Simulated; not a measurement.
# Charge state +2 of C_Sr in SrO (Fm-3m)

Wanted: the geometry of C_Sr at charge +2 in SrO (Fm-3m), and the states that it brings. We take a cell of 54 host atoms with 1 Sr taken out and 1 C put in.

Program: an electronic-structure code. Level of theory: plane-wave PAW DFT, r2SCAN; relaxation and single points of a defect supercell at fixed charge in a uniform background. Results are calculated unless marked as measured.

## (1) The starting structure

The cell holds 54 atoms: 26 Sr, 27 O and 1 C. Cell: a = 10.947 Å, b = 10.947 Å, c = 10.947 Å, α = 60.0°, β = 60.0°, γ = 60.0°. It derives from SrO (space group Fm-3m). Nearest the centre at fractional (0.500, 0.500, 0.500): C27 at 0.00 Å, O30 at 2.58 Å, O36 at 2.58 Å, O52 at 2.58 Å, O48 at 2.58 Å, O46 at 2.58 Å, O34 at 2.58 Å, Sr11 at 3.65 Å. The cell carries charge +2.

Structure file:

```xyz
54
Lattice="0.0000 7.7404 7.7404 7.7404 0.0000 7.7404 7.7404 7.7404 0.0000" Properties=species:S:1:pos:R:3 pbc="T T T"
Sr    2.5801    2.5801    2.5801
O     0.0000    0.0000    0.0000
Sr    5.1603    5.1603    2.5801
O     2.5801    2.5801    0.0000
Sr    7.7404    7.7404    2.5801
O     5.1603    5.1603    0.0000
Sr    5.1603    2.5801    5.1603
O     2.5801    0.0000    2.5801
Sr    7.7404    5.1603    5.1603
O     5.1603    2.5801    2.5801
Sr   10.3205    7.7404    5.1603
O     7.7404    5.1603    2.5801
Sr    7.7404    2.5801    7.7404
O     5.1603    0.0000    5.1603
Sr   10.3205    5.1603    7.7404
O     7.7404    2.5801    5.1603
Sr   12.9007    7.7404    7.7404
O    10.3205    5.1603    5.1603
Sr    2.5801    5.1603    5.1603
O     0.0000    2.5801    2.5801
Sr    5.1603    7.7404    5.1603
O     2.5801    5.1603    2.5801
Sr    7.7404   10.3205    5.1603
O     5.1603    7.7404    2.5801
Sr    5.1603    5.1603    7.7404
O     2.5801    2.5801    5.1603
C     7.7404    7.7404    7.7404
O     5.1603    5.1603    5.1603
Sr   10.3205   10.3205    7.7404
O     7.7404    7.7404    5.1603
Sr    7.7404    5.1603   10.3205
O     5.1603    2.5801    7.7404
Sr   10.3205    7.7404   10.3205
O     7.7404    5.1603    7.7404
Sr   12.9007   10.3205   10.3205
O    10.3205    7.7404    7.7404
Sr    2.5801    7.7404    7.7404
O     0.0000    5.1603    5.1603
Sr    5.1603   10.3205    7.7404
O     2.5801    7.7404    5.1603
Sr    7.7404   12.9007    7.7404
O     5.1603   10.3205    5.1603
Sr    5.1603    7.7404   10.3205
O     2.5801    5.1603    7.7404
Sr    7.7404   10.3205   10.3205
O     5.1603    7.7404    7.7404
Sr   10.3205   12.9007   10.3205
O     7.7404   10.3205    7.7404
Sr    7.7404    7.7404   12.9007
O     5.1603    5.1603   10.3205
Sr   10.3205   10.3205   12.9007
O     7.7404    7.7404   10.3205
Sr   12.9007   12.9007   12.9007
O    10.3205   10.3205   10.3205
```

Screening for the image-charge correction: ε∞ = 3.86, ε0 = 21.43, computed on the host (DFPT, PBEsol, on the r2SCAN cell), and a cell off the functional's own equilibrium shifts the ionic part.

The cell's shortest repeat is 10.9 Å.

The run is spin-polarised, with the moment locked to 2 μB.

## (2) Relaxation, r2SCAN

Each atom starts 0.05 Å or so off its site in a random direction: a symmetric start keeps its symmetry, and would miss off-centre moves and Jahn–Teller distortions. Forces are taken at one point at (¼, ¼, ¼). The cell holds 2 electrons fewer than the neutral one, with a uniform background that keeps it neutral on the whole. The moment is locked at 2 μB to get this spin state; other moments, where tried, are runs of their own.

Input file qp2_M2.relax/input.yaml:

```yaml
crystal:
  lattice:
    - [0.0, 2.58013597, 2.58013597]
    - [2.58013597, 0.0, 2.58013597]
    - [2.58013597, 2.58013597, 0.0]
  atoms:
    - { symbol: Sr, position: [0.5, 0.5, 0.5] }
    - { symbol: O, position: [0.0, 0.0, 0.0] }
  supercell: [3, 3, 3]
  defects: [{ substitution: { at: 26, symbol: C } }]
total_charge: 2
basis:
  ecutwfc: 500
  xc_grid: 2
hamiltonian:
  xc: r2scan
  pseudopotentials: { kind: paw, paw: { folder: soft_1 } }
kpoints:
  mp_grid: { grid: [1, 1, 1], shift: [0.25, 0.25, 0.25] }
magnetization:
  spin_polarized: true
  initial_magnetization: 2
  spin_locking: { lock_magnetization: hard }
scf:
  occupations: { method: fixed }
  max_iter: 80
output:
  forces: true
  charged_corrections: { epsilon: 3.86, static_epsilon: 21.43 }
relax:
  f_tol: 0.02
  max_steps: 80
  random_displacement: { amplitude: 0.05, seed: 3469 }
checkpoint:
  write: "../qp2_M2.relax.run"
  compress: false
  write_wavefunctions: true
  write_every: 100000
```

Launch:

```sh
> dft run input.yaml --threads 8 --pin off --max-ram 15073MiB --backend cpu --events-out ev --progress --plain --runs-dir out
```

Numbers of over 12 decimals in the logs are rounded to 6 here.

The program printed:

```text
[... repeated set-up lines and file paths are left out, and long positions are rounded to six places ...]
Warning: This run holds its total moment fixed (magnetization.spin_locking.lock_magnetization: hard) and mixes its density by anderson or broyden (scf.mixing.algorithm, typed or taken by auto). [...]
Engine: dft, aarch64-unknown-linux-gnu
Pseudopotentials: kind: paw
Pseudopotential: Sr, paw, valence charge 10, recommended cutoff 500 eV (meta_gga), soft_1/Sr.paw
Pseudopotential: O, paw, valence charge 6, recommended cutoff 500 eV (meta_gga), soft_1/O.paw
Pseudopotential: C, paw, valence charge 4, recommended cutoff 500 eV (meta_gga), soft_1/C.paw
Functional definition: r2SCAN
  parameter k0 = 0.174
  parameter k1 = 0.065
  parameter a1 = 4.9479
  exchange = r2scan_x(k0 = k0, k1 = k1, a1 = a1)
  correlation = r2scan_c
Crystal: 54 atoms, lattice volume = 927.516 Å³
Basis set: ecut = 500 eV, 23505 PW (Γ), exchange–correlation on 160×160×160 points (8 copies of the dense FFT grid, shifted against one another)
Bands: 267, of which v1, the nominal top of the filled ones, is band 212 counted from 1 (211 counted from 0)
Symmetry: 1 space group operations
k-points: 1
Non-local potential: Sr, projectors of the file, l = 0: 3, l = 1: 2, l = 2: 2
Non-local potential: O, projectors of the file, l = 0: 2, l = 1: 2, l = 2: 1
Non-local potential: C, projectors of the file, l = 0: 2, l = 1: 2, l = 2: 1
PAW form: soft (Blöchl's): semilocal exchange-correlation on the pseudo side does not see the compensation charge
PAW frozen core: Sr, regenerated for the run's functional (the file was generated under x = pbe(κ = 0.804, μ = 0.219515), c = pbe(β = 0.066725))
PAW frozen core: O, regenerated for the run's functional (the file was generated under x = pbe(κ = 0.804, μ = 0.219515), c = pbe(β = 0.066725))
PAW frozen core: C, regenerated for the run's functional (the file was generated under x = pbe(κ = 0.804, μ = 0.219515), c = pbe(β = 0.066725))
PAW one-centre angular grid: Sr, 302 points (default); XC on 160 Gauss nodes
PAW one-centre angular grid: O, 302 points (default); XC on 160 Gauss nodes
PAW one-centre angular grid: C, 302 points (default); XC on 219 of its mesh's 2255 points in the sphere
Initial density: superposition of atomic densities (chi_scale 0.1, normalization cell, long waves kept (reshape's long-wave potential 0.28 eV rms))
Starting moments: Σ|m| = 2 μB on 54 of 54 sites
Initial wavefunctions: pseudopotential atomic-orbital guess
Functional: x = r2scan, c = r2scan; τ floored in thin density (d = 2e-4 eV/Å³)
SCF iter   1: F=—  HF=-108140.083432 eV  |F-HF|=—  |Δ(HF+E_count)|=         —  Δρ=4.34e-2 (↑3.55e-2 ↓4.34e-2)  dr2=8.65e1  dr2_τ=7.16e-1  dr2_m=6.24e-1  M=2.000 μB ∫|m|=2.180 μB  β_m=1.20  ethr=3.10e-3  ⟨swp⟩=19.0  Hψ=3671  notcnv=0  defer=101
preconditioner: auto → Resta (q_TF=auto, 2.395 Å⁻¹)  ε∞=3.2  [insulator: Δε(μ)=0.079 eV  Ē_g=15.990 eV  n_scr=180 (ndim 8)  ℏωp=23.5 eV  f_vac=0.000  ε∞_Penn≈3.2]
spin=Collinear: Resta preconditioning applied to the charge; magnetization (m = ρ↑ − ρ↓) channel mixes plain (no charge-response kernel on spin).
SCF iter   2: F=—  HF=-108129.217211 eV  |F-HF|=—  |Δ(HF+E_count)|=    1.09e1  Δρ=2.22e-2 (↑1.91e-2 ↓2.22e-2)  dr2=2.53e1  dr2_τ=2.17e-1  dr2_m=3.64e-1  M=2.000 μB ∫|m|=2.321 μB  β_m=1.20  ethr=3.10e-3  ⟨swp⟩=5.0  Hψ=949  notcnv=0  defer=106  κ⁻¹=1.0e0(r=1)
SCF iter   3: F=—  HF=-108127.012673 eV  |F-HF|=—  |Δ(HF+E_count)|=    2.20e0  Δρ=1.57e-2 (↑1.18e-2 ↓1.57e-2)  dr2=5.95e0  dr2_τ=1.31e-1  dr2_m=4.12e-1  M=2.000 μB ∫|m|=2.971 μB  β_m=1.20  ethr=3.10e-3  ⟨swp⟩=2.5  Hψ=846  notcnv=0  defer=105  κ⁻¹=3.1e-1(r=2)
SCF iter   4: F=—  HF=-108127.772110 eV  |F-HF|=—  |Δ(HF+E_count)|=   7.59e-1  Δρ=1.02e-2 (↑8.28e-3 ↓1.02e-2)  dr2=3.42e0  dr2_τ=3.33e-2  dr2_m=8.22e-2  M=2.000 μB ∫|m|=3.020 μB  β_m=1.20  ethr=1.40e-3  ⟨swp⟩=2.0  Hψ=841  notcnv=0  defer=105  κ⁻¹=4.5e-2(r=3)
SCF iter   5: F=—  HF=-108127.996660 eV  |F-HF|=—  |Δ(HF+E_count)|=   2.25e-1  Δρ=7.72e-3 (↑5.81e-3 ↓7.72e-3)  dr2=1.79e0  dr2_τ=2.42e-2  dr2_m=6.73e-2  M=2.000 μB ∫|m|=3.052 μB  β_m=1.20  ethr=8.06e-4  ⟨swp⟩=2.0  Hψ=573  notcnv=0  defer=105  κ⁻¹=3.3e-2(r=4)
SCF iter   6: F=—  HF=-108128.162640 eV  |F-HF|=—  |Δ(HF+E_count)|=   1.66e-1  Δρ=4.32e-3 (↑3.57e-3 ↓4.32e-3)  dr2=6.07e-1  dr2_τ=8.20e-3  dr2_m=1.99e-2  M=2.000 μB ∫|m|=3.102 μB  β_m=1.20  ethr=4.22e-4  ⟨swp⟩=2.0  Hψ=523  notcnv=0  defer=106  κ⁻¹=1.2e-2(r=5)
SCF iter   7: F=—  HF=-108128.233190 eV  |F-HF|=—  |Δ(HF+E_count)|=   7.06e-2  Δρ=2.91e-3 (↑2.06e-3 ↓2.91e-3)  dr2=1.74e-1  dr2_τ=3.96e-3  dr2_m=1.57e-2  M=2.000 μB ∫|m|=3.121 μB  β_m=1.20  ethr=1.43e-4  ⟨swp⟩=3.0  Hψ=813  notcnv=0  defer=105  κ⁻¹=7.4e-3(r=6)
SCF iter   8: F=—  HF=-108128.257284 eV  |F-HF|=—  |Δ(HF+E_count)|=   2.41e-2  Δρ=1.45e-3 (↑1.33e-3 ↓1.45e-3)  dr2=4.71e-2  dr2_τ=1.06e-3  dr2_m=1.56e-3  M=2.000 μB ∫|m|=3.083 μB  β_m=1.20  ethr=4.11e-5  ⟨swp⟩=2.0  Hψ=584  notcnv=0  defer=106  κ⁻¹=1.5e-3(r=7)
SCF iter   9: F=—  HF=-108128.267481 eV  |F-HF|=—  |Δ(HF+E_count)|=   1.02e-2  Δρ=9.86e-4 (↑8.96e-4 ↓9.86e-4)  dr2=2.07e-2  dr2_τ=4.13e-4  dr2_m=4.73e-4  M=2.000 μB ∫|m|=3.044 μB  β_m=1.20  ethr=1.11e-5  ⟨swp⟩=2.5  Hψ=604  notcnv=0  defer=106  κ⁻¹=2.6e-4(r=8)
SCF iter  10: F=—  HF=-108128.274102 eV  |F-HF|=—  |Δ(HF+E_count)|=   6.62e-3  Δρ=8.66e-4 (↑4.31e-4 ↓8.66e-4)  dr2=1.32e-2  dr2_τ=2.57e-4  dr2_m=1.37e-3  M=2.000 μB ∫|m|=2.996 μB  β_m=1.20  ethr=4.89e-6  ⟨swp⟩=2.5  Hψ=604  notcnv=0  defer=106  κ⁻¹=4.2e-4(r=8)
SCF iter  11: F=—  HF=-108128.275472 eV  |F-HF|=—  |Δ(HF+E_count)|=   1.37e-3  Δρ=3.15e-4 (↑2.56e-4 ↓3.15e-4)  dr2=1.77e-3  dr2_τ=5.26e-5  dr2_m=1.28e-4  M=2.000 μB ∫|m|=2.965 μB  β_m=1.20  ethr=3.11e-6  ⟨swp⟩=2.0  Hψ=520  notcnv=0  defer=106  κ⁻¹=1.0e-3(r=8)
SCF iter  12: F=—  HF=-108128.278397 eV  |F-HF|=—  |Δ(HF+E_count)|=   2.93e-3  Δρ=1.93e-4 (↑1.11e-4 ↓1.93e-4)  dr2=5.88e-4  dr2_τ=1.50e-5  dr2_m=6.36e-5  M=2.000 μB ∫|m|=2.934 μB  β_m=1.20  ethr=4.17e-7  ⟨swp⟩=2.0  Hψ=757  notcnv=0  defer=106  κ⁻¹=2.3e-4(r=8)
SCF iter  13: F=—  HF=-108128.278665 eV  |F-HF|=—  |Δ(HF+E_count)|=   2.68e-4  Δρ=1.38e-4 (↑8.64e-5 ↓1.38e-4)  dr2=2.40e-4  dr2_τ=7.15e-6  dr2_m=3.74e-5  M=2.000 μB ∫|m|=2.922 μB  β_m=1.20  ethr=1.39e-7  ⟨swp⟩=2.0  Hψ=596  notcnv=0  defer=106  κ⁻¹=1.2e-4(r=8)
SCF iter  14: F=—  HF=-108128.278873 eV  |F-HF|=—  |Δ(HF+E_count)|=   2.07e-4  Δρ=9.05e-5 (↑6.54e-5 ↓9.05e-5)  dr2=8.65e-5  dr2_τ=3.14e-6  dr2_m=1.71e-5  M=2.000 μB ∫|m|=2.908 μB  β_m=1.20  ethr=5.66e-8  ⟨swp⟩=2.0  Hψ=681  notcnv=0  defer=106  κ⁻¹=6.4e-5(r=8)
[...]
SCF iter   9: F=—  HF=-108135.966500 eV  |F-HF|=—  |Δ(HF+E_count)|=   2.23e-5  Δρ=4.74e-5 (↑1.16e-5 ↓4.74e-5)  dr2=3.38e-5  dr2_τ=5.47e-7  dr2_m=4.33e-6  M=2.000 μB ∫|m|=2.277 μB  β_m=1.20  ethr=2.38e-8  ⟨swp⟩=2.0  Hψ=621  notcnv=0  defer=98  κ⁻¹=5.3e-5(r=8)
SCF iter  10: F=—  HF=-108135.968197 eV  |F-HF|=—  |Δ(HF+E_count)|=   1.70e-3  Δρ=2.26e-5 (↑9.85e-6 ↓2.26e-5)  dr2=9.67e-6  dr2_τ=1.33e-7  dr2_m=7.77e-7  M=2.000 μB ∫|m|=2.277 μB  β_m=1.20  ethr=7.96e-9  ⟨swp⟩=1.5  Hψ=620  notcnv=0  defer=98  κ⁻¹=3.3e-5(r=8)
SCF iter  11: F=—  HF=-108135.968197 eV  |F-HF|=—  |Δ(HF+E_count)|=   2.11e-7  Δρ=9.86e-6 (↑3.52e-6 ↓9.86e-6)  dr2=1.42e-6  dr2_τ=2.98e-8  dr2_m=1.97e-7  M=2.000 μB ∫|m|=2.277 μB  β_m=1.20  ethr=2.28e-9  ⟨swp⟩=2.0  Hψ=627  notcnv=0  defer=98  κ⁻¹=2.3e-5(r=8)
SCF iter  12: F=—  HF=-108135.968197 eV  |F-HF|=—  |Δ(HF+E_count)|=   1.45e-7  Δρ=6.64e-6 (↑2.25e-6 ↓6.64e-6)  dr2=7.28e-7  dr2_τ=1.11e-8  dr2_m=7.75e-8  M=2.000 μB ∫|m|=2.277 μB  β_m=1.20  ethr=3.35e-10  ⟨swp⟩=2.0  Hψ=684  notcnv=0  defer=98  κ⁻¹=1.4e-5(r=8)
SCF iter  13: F=—  HF=-108135.968197 eV  |F-HF|=—  |Δ(HF+E_count)|=   4.22e-8  Δρ=2.55e-6 (↑1.51e-6 ↓2.55e-6)  dr2=1.03e-7  dr2_τ=1.99e-9  dr2_m=8.82e-9  M=2.000 μB ∫|m|=2.277 μB  β_m=1.20  ethr=1.72e-10  ⟨swp⟩=2.0  Hψ=627  notcnv=0  defer=98  κ⁻¹=1.1e-5(r=8)
SCF iter  14: F=-108135.968198 eV  HF=-108135.968197 eV  |F-HF|=6.81e-9  |Δ(HF+E_count)|=   4.47e-9  Δρ=1.49e-6 (↑1.28e-6 ↓1.49e-6)  dr2=3.68e-8  dr2_τ=7.48e-10  dr2_m=1.22e-9  M=2.000 μB ∫|m|=2.277 μB  ethr=2.36e-11  ⟨swp⟩=3.5  Hψ=1239  notcnv=0
SCF 18 converged in 14 iterations: F = -108135.968198 eV  dr2 = 3.68e-8
relax step  18: F+E_penalty+E_count = -108135.96819751 eV  Δ(F+E_penalty+E_count) = -6.080e-4 eV  max|allowed force component| = 1.608e-2 eV/Å  Δτ_max = 0.0098 Å  (14 SCF iters, accepted)
NSCF: frozen V_eff on 1 k-points
the band table was solved once a step of the walk had ended and its energy, with any forces and stress, was formed, with the checks that follow a solve (2837 applications of the Hamiltonian). They found nothing against the state; [...]
iter 1 solved again at ethr=8.65e-12 eV; its pass at ethr=3.10e-3 eV (dr2=3.67e-8 eV) is discarded
SCF iter   1: F=—  HF=-108135.968197 eV  |F-HF|=—  |Δ(HF+E_count)|=         —  Δρ=1.49e-6 (↑1.28e-6 ↓1.49e-6)  dr2=3.68e-8  dr2_τ=7.49e-10  dr2_m=1.21e-9  M=2.000 μB ∫|m|=2.277 μB  β_m=1.20  ethr=8.65e-12  ⟨swp⟩=1.0  Hψ=1490  notcnv=0
SCF iter   2: F=-108135.968198 eV  HF=-108135.968198 eV  |F-HF|=4.19e-9  |Δ(HF+E_count)|=   6.78e-9  Δρ=1.27e-6 (↑9.54e-7 ↓1.27e-6)  dr2=2.29e-8  dr2_τ=5.84e-10  dr2_m=1.94e-9  M=2.000 μB ∫|m|=2.277 μB  ethr=8.65e-12  ⟨swp⟩=3.0  Hψ=1124  notcnv=0
SCF 19 converged in 2 iterations: F = -108135.968198 eV  dr2 = 2.29e-8
NSCF: frozen V_eff on 1 k-points
the band table was solved once a step of the walk had ended and its energy, with any forces and stress, was formed, with the checks that follow a solve (1891 applications of the Hamiltonian). They found nothing against the state; [...]
SCF converged after 2 iterations
Stability not checked: this state was not tested for a lower state beside it, because the mixer in use, unlike msr1, does not test its closes by its own steps (another_mixer; see scf.mixing.algorithm and scf.lower_state_search)
Magnetization: 2.0000 μB (213.0000 up, 211.0000 down)
Absolute magnetization: 2.2762 μB (∫|ρ↑−ρ↓|, with the PAW one-centre terms)
Spin contamination: 0.0107 ħ² per cell (⟨S²⟩ above its minimum at these occupations)
Per-site moments (μB) at R_I (Å): [(-0.000236562, 1.065512), (0.089432, 1.003903), (-0.000620716, 1.062438), [... 51 left out ...]
Free energy (F): -108135.968198 eV
Harris-Foulkes:  -108135.968198 eV  (|F-HF|=4.19e-9)
Internal energy: -108135.968198 eV  (E = F + TS)
E sigma→0 (E₀):  -108135.968198 eV
Fermi energy:    7.350393 (↑ 7.384520, ↓ 7.257982) eV
--- Per-component energies (eV) ---
  E_band       = -2010.138346
  E_kinetic    = 10769.980762
  E_local      = -24264.275054  (includes V_loc(G=0)·N_el)
  E_nonlocal   = 7460.517382
  E_hartree    = 6624.024806
  E_xc         = -6283.971118
  E_vxc        = -7305.905759  (∫ρ·V_xc dr)
  E_paw        = -75048.183765  (= ΣΔE_a)
  E_vpaw       = -2339.917957  (= ΣTr[D̂ρ^β])
  E_aug_tail   = 0.007236  (compensation charges beyond the density's cutoff)
  E_vtau       = 421.404918  (kinetic-family band-sum trace: ∫τ·v_τ [+ j·A + Jᵃ·Aᵃ] dr)
  E_ewald      = -27389.384322
  E_core_change = -4.684125  (= ΣΔE_core)
  E_smearing   = -0.000000  (= −TS)
  E_closure    = -0.000000  (closes the sum)
  E_deformation_potential = 36.263309  (in the stress; not in F)
  Σ components = -108135.968198   (vs F -108135.968198, Δ=0.00e0)
--- Forces (eV/Å), atoms counted from 1 ---
  atom   1  Sr    -0.00589295    -0.00463914    -0.00435083
  atom   2  O      0.00154359    -0.00923393    -0.00395856
  [... 6 atoms left out ...]
  atom   9  Sr     0.00514186     0.00254030     0.00720523
  [... 1 atom left out ...]
  atom  11  Sr    -0.00005079     0.00298270    -0.00176724
  [... 3 atoms left out ...]
  atom  15  Sr    -0.00018844     0.00162626     0.00215999
  [... 11 atoms left out ...]
  atom  27  C     -0.00237711     0.00779066     0.00378213
  [... 2 atoms left out ...]
  atom  30  O      0.00149916    -0.00608575    -0.00091064
  [... 3 atoms left out ...]
  atom  34  O     -0.00014248    -0.00237915    -0.00422406
  [... 1 atom left out ...]
  atom  36  O      0.00607748     0.00072768    -0.00160188
  [... 9 atoms left out ...]
  atom  46  O     -0.01606135    -0.00025221    -0.00130887
  [... 1 atom left out ...]
  atom  48  O     -0.00181578     0.00449931     0.00391113
  [... 3 atoms left out ...]
  atom  52  O     -0.00247390     0.00331646    -0.00752126
  [... 2 atoms left out ...]
  max |Σ_I F_I| component: 7.78e-3 eV/Å
--- Charged-cell corrections in eV (Makov–Payne, q = +2.000 e, ε = 21.430) ---
  F (periodic)     = -108135.968198  (uncorrected; the corrections below are reported, never added to it)
  E_corr1          = +0.398008  (monopole, q²α_M/2εL)
  F Makov-Payne    = -108135.570189  (F + E_corr1; no measured alignment; for a localised charge, not one spread in a band: unchecked)
  no potential alignment in this run, which stands beside a crystal: run the host's input off dft write-host-input, and read the two finished runs by dft place-levels (neither reads a slab, a wire or a sheet, whose cell leaves a vacuum)
--- Band table (eV) ---
  k-point 0 ↑: bands = ["-26.3329", "-26.2947", "-26.2555", "-26.1653", [... 259 left out ...] "15.3644", "15.3717", "15.4654", "15.4698"]
  k-point 0 ↓: bands = ["-26.3323", "-26.2944", "-26.2495", "-26.1663", [... 259 left out ...] "15.3836", "15.3986", "15.4783", "15.4975"]
--- Relaxed structure (18 steps of the walk, 17 accepted, 0 SCFs on fresh bases) ---
  F+E_penalty+E_count = -108135.96819751 eV   max|allowed force component| = 1.608e-2 eV/Å
  atoms:
    - { symbol: Sr, position: [0.166150, 0.167990, 0.167203] }
    - { symbol: O, position: [0.009755, 1.5475681809564573e-5, -0.000683] }
    [... 6 atoms left out ...]
    - { symbol: Sr, position: [0.142379, 0.501053, 0.500338] }
    [... 1 atom left out ...]
    - { symbol: Sr, position: [0.158872, 0.511133, 0.839321] }
    [... 3 atoms left out ...]
    - { symbol: Sr, position: [0.158833, 0.840130, 0.510343] }
    [... 11 atoms left out ...]
    - { symbol: C, position: [0.418587, 0.501050, 0.500239] }
    [... 2 atoms left out ...]
    - { symbol: O, position: [0.368038, 0.397541, 0.603727] }
    [... 3 atoms left out ...]
    - { symbol: O, position: [0.367963, 0.604567, 0.396785] }
    [... 1 atom left out ...]
    - { symbol: O, position: [0.317877, 0.681359, 0.680537] }
    [... 9 atoms left out ...]
    - { symbol: O, position: [0.679518, 0.319992, 0.319221] }
    [... 1 atom left out ...]
    - { symbol: O, position: [0.680056, 0.318007, 0.682868] }
    [... 3 atoms left out ...]
    - { symbol: O, position: [0.680209, 0.683748, 0.317149] }
    [... 2 atoms left out ...]
```

Elapsed: 10 min, on 8 threads of Arm Neoverse V1, shared host; peak memory 3.9 GiB; 80 min of CPU time.

The steps of the relaxation:

| step | energy less that of the first step (eV) | largest force component (eV/Å) |
| --- | --- | --- |
| 1 | 0.0000 | 0.6772 |
| 2 | 0.1047 | 1.0806 |
| 3 | -0.5478 | 0.4801 |
| 4 | -0.7375 | 0.7477 |
| 5 | -1.0619 | 1.1357 |
| 6 | -1.6899 | 1.8023 |
| 7 | -2.6551 | 2.8786 |
| 8 | -4.5545 | 5.1846 |
| 9 | -6.4233 | 3.3592 |
| 10 | -6.7910 | 8.3909 |
| 11 | -7.4790 | 2.6080 |
| 12 | -7.5966 | 1.3610 |
| 13 | -7.6802 | 0.2960 |
| 14 | -7.6844 | 0.0633 |
| 15 | -7.6852 | 0.1054 |
| 16 | -7.6881 | 0.0342 |
| 17 | -7.6882 | 0.0364 |
| 18 | -7.6888 | 0.0161 |

Relaxation step 2 was tried and not accepted.

The atoms that moved most (Å, from the sites as typed, ahead of the random displacement, the mean shift of all atoms taken out):

| atom | dx | dy | dz | length |
| --- | --- | --- | --- | --- |
| C27 | 0.000 | -0.627 | -0.626 | 0.886 |
| O30 | 0.000 | -0.217 | 0.761 | 0.792 |
| O34 | 0.001 | 0.761 | -0.217 | 0.791 |
| Sr9 | 0.001 | -0.184 | -0.184 | 0.260 |
| O52 | -0.003 | -0.019 | 0.233 | 0.233 |
| O48 | -0.003 | 0.230 | -0.019 | 0.231 |
| O46 | -0.222 | -0.008 | -0.008 | 0.222 |
| O36 | 0.212 | -0.011 | -0.010 | 0.212 |

The largest force component ends at 0.0161 eV/Å, within the tolerance of 0.02 eV/Å. The energy fell by 7.69 eV, counted from the randomly displaced start.

Neighbours of C27 at the end:

| atom | distance (Å) |
| --- | --- |
| O30 | 1.261 |
| O34 | 1.261 |
| O36 | 2.924 |
| O46 | 2.936 |
| Sr9 | 3.023 |
| Sr25 | 3.375 |
| Sr21 | 3.375 |
| Sr11 | 3.379 |
| Sr15 | 3.379 |

Among the atoms that came to bonding distance: O30–C27 1.26 Å (from 2.58); O34–C27 1.26 Å (from 2.58).

(Continued in part 2 of 2.)

[Logs are printed without paths, hosts, clocks, repeated set-up lines and the standing remarks that a program may print on its own settings, such as how far it seeks lower states.]

[Hosts, paths, dates, database ids (printed as entryN), source tags and the programs' standing remarks are cut or masked in the printed files.]

[A defect's name tells the site on which it was built; relaxed atoms can leave that site.]

[For some hosts the program warned that the k-mesh of the response run may be too coarse for force constants and the static dielectric constant; such warnings are not shown here.]
